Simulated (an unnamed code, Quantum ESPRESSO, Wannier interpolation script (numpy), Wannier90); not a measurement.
# Spin Hall response of MgPd, part 3 of 3

Wanted: a Wannier model of MgPd with spin–orbit coupling and its spin Hall conductivity.

Quantum ESPRESSO and Wannier90; PBE, plane waves, spinors with spin–orbit coupling; Wannier interpolation.

So far. Step 2 (Self-consistent run): The run, held to time reversal, converged; its Fermi energy lies at 13.89 eV on this program's zero. Step 6 (A variant): Every frozen state needs a function of its own, and at some k-point this window holds more states than there are functions. The top of the frozen window has to come down.

In doubt: a PseudoDojo file used here is known to give poor structures and forces, which bears on pressures, cells, forces and phonons.

### Step 9. Berry-phase sums

Level of this step: Wannier interpolation of PBE plane-wave DFT on spinors with spin-orbit coupling, PseudoDojo norm-conserving fully relativistic potentials; rigid bands, intrinsic parts (Wannier interpolation script (numpy)).

The spin Berry curvature peaks sharply where spin–orbit coupling splits states near the Fermi energy, so the sum is repeated on finer meshes, and a temperature smooths the occupation step.

A script takes Wannier90's subspace and gauge as they are, with no iterations of its own, and reads the exact spin matrices. Pairs of states closer than 0.02 eV are damped in the spin and orbital sums (the key broadening serves the optics alone). Meshes are rounded to multiples of the Wannier mesh, and the results are averaged over the point group, which imposes its zeros and equalities. 

File berry.in:

```
seed = w
model = wannier90
reduce_mesh = true
fermi_energy = 13.89460
temperature = 300
threads = 2
electrons = 12
meshes = 32 32 32  68 68 68  100 100 100
outer_window = 5.83 45.9
frozen_window = 5.83 16.89
broadening = 0.2
```

Launch:

```
$ python berry.py berry.in
```

The program printed:

```text
Wannier interpolation of Berry-phase quantities

 bands 54, functions 26, k-points 64 (4 4 4), neighbours 6
 states in the outer window: 46 to 48; frozen: 12 to 16
 subspace: Omega_I = 23.2613 A^2 [...]; least singular value of the projections 2.42e-01; [...]; share on the trial orbitals 0.9878
 total spread 39.3440 A^2
   n      centre (A)                     spread (A^2)
   1    0.0000    0.0000    0.0000     1.8090
   2    0.0000    0.0000    0.0000     1.8090
   3    0.0000    0.0000    0.0000     1.9050
   4    0.0000    0.0000    0.0000     1.9050
   5    0.0000    0.0000    0.0000     1.9050
   6    0.0000    0.0000    0.0000     1.9050
[...]
sums are averaged over 96 operations of the point group (48 with time reversal)
 Fermi level of the model for 12 electrons at 300 K: 13.7139 eV (-181 meV from the typed one)
 model ready after 4 s

 anomalous Hall conductivity at the Fermi level (S/cm)
   mesh            T = 0: yz          zx          xy    |  T: yz          zx          xy       seconds   points summed
   32   32   32          0.0         0.0         0.0  |         0.0         0.0         0.0      17.1     32768
   68   68   68          0.0         0.0         0.0  |         0.0         0.0         0.0       5.7     10560
  100  100  100          0.0         0.0         0.0  |         0.0         0.0         0.0      15.3     29120
 mesh 32 32 32: spin Hall z:xy x:yz y:zx      81.2      81.2      81.2; orbital     601.4     601.4     601.4; Nernst   0.000   0.000   0.000
 mesh 68 68 68: spin Hall z:xy x:yz y:zx     127.6     127.6     127.6; orbital     732.5     732.5     732.5; Nernst   0.000   0.000   0.000
 mesh 100 100 100: spin Hall z:xy x:yz y:zx     103.5     103.5     103.5; orbital     601.8     601.8     601.8; Nernst   0.000   0.000   0.000
 largest part removed by the averaging on the shifted mesh 32 32 32 (noise of model and mesh): ahc 0, shc 23, ohc 452

 at the Fermi level, T = 300 K: states below 12.000, density of states 0.795 /eV a cell
[...]
plasma energies xx yy zz (eV):    7.508    7.508    7.508
[...]
spin Hall conductivity ((hbar/e) S/cm); rows current, columns field
   x         0.0        0.0        0.0
             0.0        0.0      103.5
             0.0     -103.5        0.0
   y         0.0        0.0     -103.5
             0.0        0.0        0.0
           103.5        0.0        0.0
   z         0.0      103.5        0.0
          -103.5        0.0        0.0
             0.0        0.0        0.0
 orbital (atom-centred) Hall conductivity ((hbar/e) S/cm); rows current, columns field
   x         0.0        0.0        0.0
             0.0        0.0      601.8
             0.0     -601.8        0.0
   y         0.0        0.0     -601.8
             0.0        0.0        0.0
           601.8        0.0        0.0
   z         0.0      601.8        0.0
          -601.8        0.0        0.0
             0.0        0.0        0.0
[...]
done after 42 s
```

Run time: 42 s. Hardware: 2 threads of Arm Neoverse V2, shared host; peak memory 0.21 GiB; 83 s of CPU time.

The model misses the run's bands near the Fermi energy by more than 50 meV r.m.s. or 400 meV, so its sums are not taken as properties.

This step gave:

| Property | Result |
| --- | --- |
| least singular value of the projections | 0.2421 |
| miss along the path near the Fermi energy, r.m.s. | 0.0681 eV |
| miss along the path near the Fermi energy, largest | 0.2635 eV |

### Step 10. Spin Hall conductivity by postw90

postw90 gives one component by its own formula, as a check of size and sign.

File w.win:

```
(the same file with)
berry = true
berry_task = shc
shc_method = qiao
berry_kmesh = 20 20 20
shc_alpha = 1
shc_beta = 2
shc_gamma = 3
kubo_adpt_smr = false
kubo_smr_fixed_en_width = 0.05
fermi_energy_min = 12.8946
fermi_energy_max = 14.8946
fermi_energy_step = 0.1
```

Launch:

```
$ OMP_NUM_THREADS=1 mpirun -n 2 postw90.x w > shc.out
```

The program printed:

```text
[excerpt: banners, tables of k-points and intermediate centres left out]
                                    SYSTEM
                                    ------
                              Lattice Vectors (Ang)
                    a_1     3.160000   0.000000   0.000000
                    a_2     0.000000   3.160000   0.000000
                    a_3     0.000000   0.000000   3.160000
                   Unit Cell Volume:      31.55450  (Ang^3)
                        Reciprocal-Space Vectors (Ang^-1)
                    b_1     1.988350   0.000000   0.000000
                    b_2     0.000000   1.988350   0.000000
                    b_3     0.000000   0.000000   1.988350
 *----------------------------------------------------------------------------*
 |   Site       Fractional Coordinate          Cartesian Coordinate (Ang)     |
 +----------------------------------------------------------------------------+
 | mg   1   0.00000   0.00000   0.00000   |    0.00000   0.00000   0.00000    |
 | pd   1   0.50000   0.50000   0.50000   |    1.58000   1.58000   1.58000    |
 *----------------------------------------------------------------------------*
 *-------------------------------- POSTW90 -----------------------------------*
 |  Number of Wannier Functions               :                26             |
 |  Number of electrons per state             :                 1             |
 |  Scissor shift applied to conduction bands :             0.000             |
 |  Number of valence bands                   :       not defined             |
 |  Fermi energy     :      21 steps from   12.895 to   14.895 eV             |
 |  Output verbosity (1=low, 5=high)          :                 1             |
 |  Timing Level (1=low, 5=high)              :                 1             |
[... cut ...]
 +----------------------------------------------------------------------------+
 | Completeness relation is fully satisfied [Eq. (B1), PRB 56, 12847 (1997)]  |
 +----------------------------------------------------------------------------+
 |                  b_k Vectors (Ang^-1) and Weights (Ang^2)                  |
 |                  ----------------------------------------                  |
 |            No.         b_k(x)      b_k(y)      b_k(z)        w_b           |
 |            ---        --------------------------------     --------        |
 +----------------------------------------------------------------------------+
 |                           b_k Directions (Ang^-1)                          |
 |                           -----------------------                          |
 |            No.           x           y           z                         |
 |            ---        --------------------------------                     |
 +----------------------------------------------------------------------------+
 Reading restart information from file w.chk :
 written on   at 20:35:01 ... done
 Reading overlaps from w.mmn in get_AA_R
 Reading spin matrices from w.spn in get_SS_R : Created
 Reading spin matrices from w.spn in get_SHC_R : Created
 Reading overlaps from w.mmn in get_SHC_R
 Properties calculated in module  b e r r y
   * Spin Hall Conductivity
     Qiao's SHC (Phys.Rev.B 98.214402)
     Fermi energy scan
 Calculation started
   k-points       wall      diff
 Interpolation grid: 20 20 20
 Using fixed smearing
       fixed smearing width    0.050 eV
 Output data files related to Spin Hall conductivity:
   * w-shc-fermiscan.dat
 All done: postw90 exiting
```

T = 0 K, mesh [20, 20, 20]. Table of spin Hall conductivity, z:xy by shift of the Fermi energy, zero at the Fermi energy typed for the model:

| shift of the Fermi energy (eV) | spin Hall conductivity, z:xy ((hbar/e) S/cm) |
| --- | --- |
| -1.000 | 109 |
| -0.900 | 87.2 |
| -0.800 | 81.3 |
| -0.700 | 50.2 |
| -0.600 | -124 |
| -0.500 | -130 |
| -0.400 | -147 |
| -0.300 | -93.4 |
| -0.200 | 396 |
| -0.100 | -4.6 |
| 0.000 | -65.5 |
| 0.100 | 816 |
| 0.200 | 85.5 |
| 0.300 | 279 |
| 0.400 | 247 |
| 0.500 | 119 |
| 0.600 | 208 |
| 0.700 | 216 |
| 0.800 | 128 |
| 0.900 | 72.9 |
| 1.000 | 178 |

The scan is centred on the Fermi energy typed for the model. At zero temperature and on this coarse mesh it is a rough check.

### Step 11. Outcome

```json
{"Hall conductivities": "none obtained"}
```

No Hall value is taken from this chain: the model missed its limits, as told above.

[Logs and program files are shortened in this print: banners, set-up blocks, solver, clock and traceback lines can be left out without a mark of their own.]

[Logs are printed without paths, hosts, clocks, repeated set-up lines and the standing remarks that a program may print on its own settings, such as how far it seeks lower states.]

[Hosts, paths, dates, database ids (printed as entryN), source tags and the programs' standing remarks are cut or masked in the printed files.]

[Where a cell is said to come from a database of computed structures, the database is the Materials Project.]

[Lattice constants of own cells that a recipe calls measured were typed without a cited source.]

[This study's Quantum ESPRESSO runs used version 7.5.]
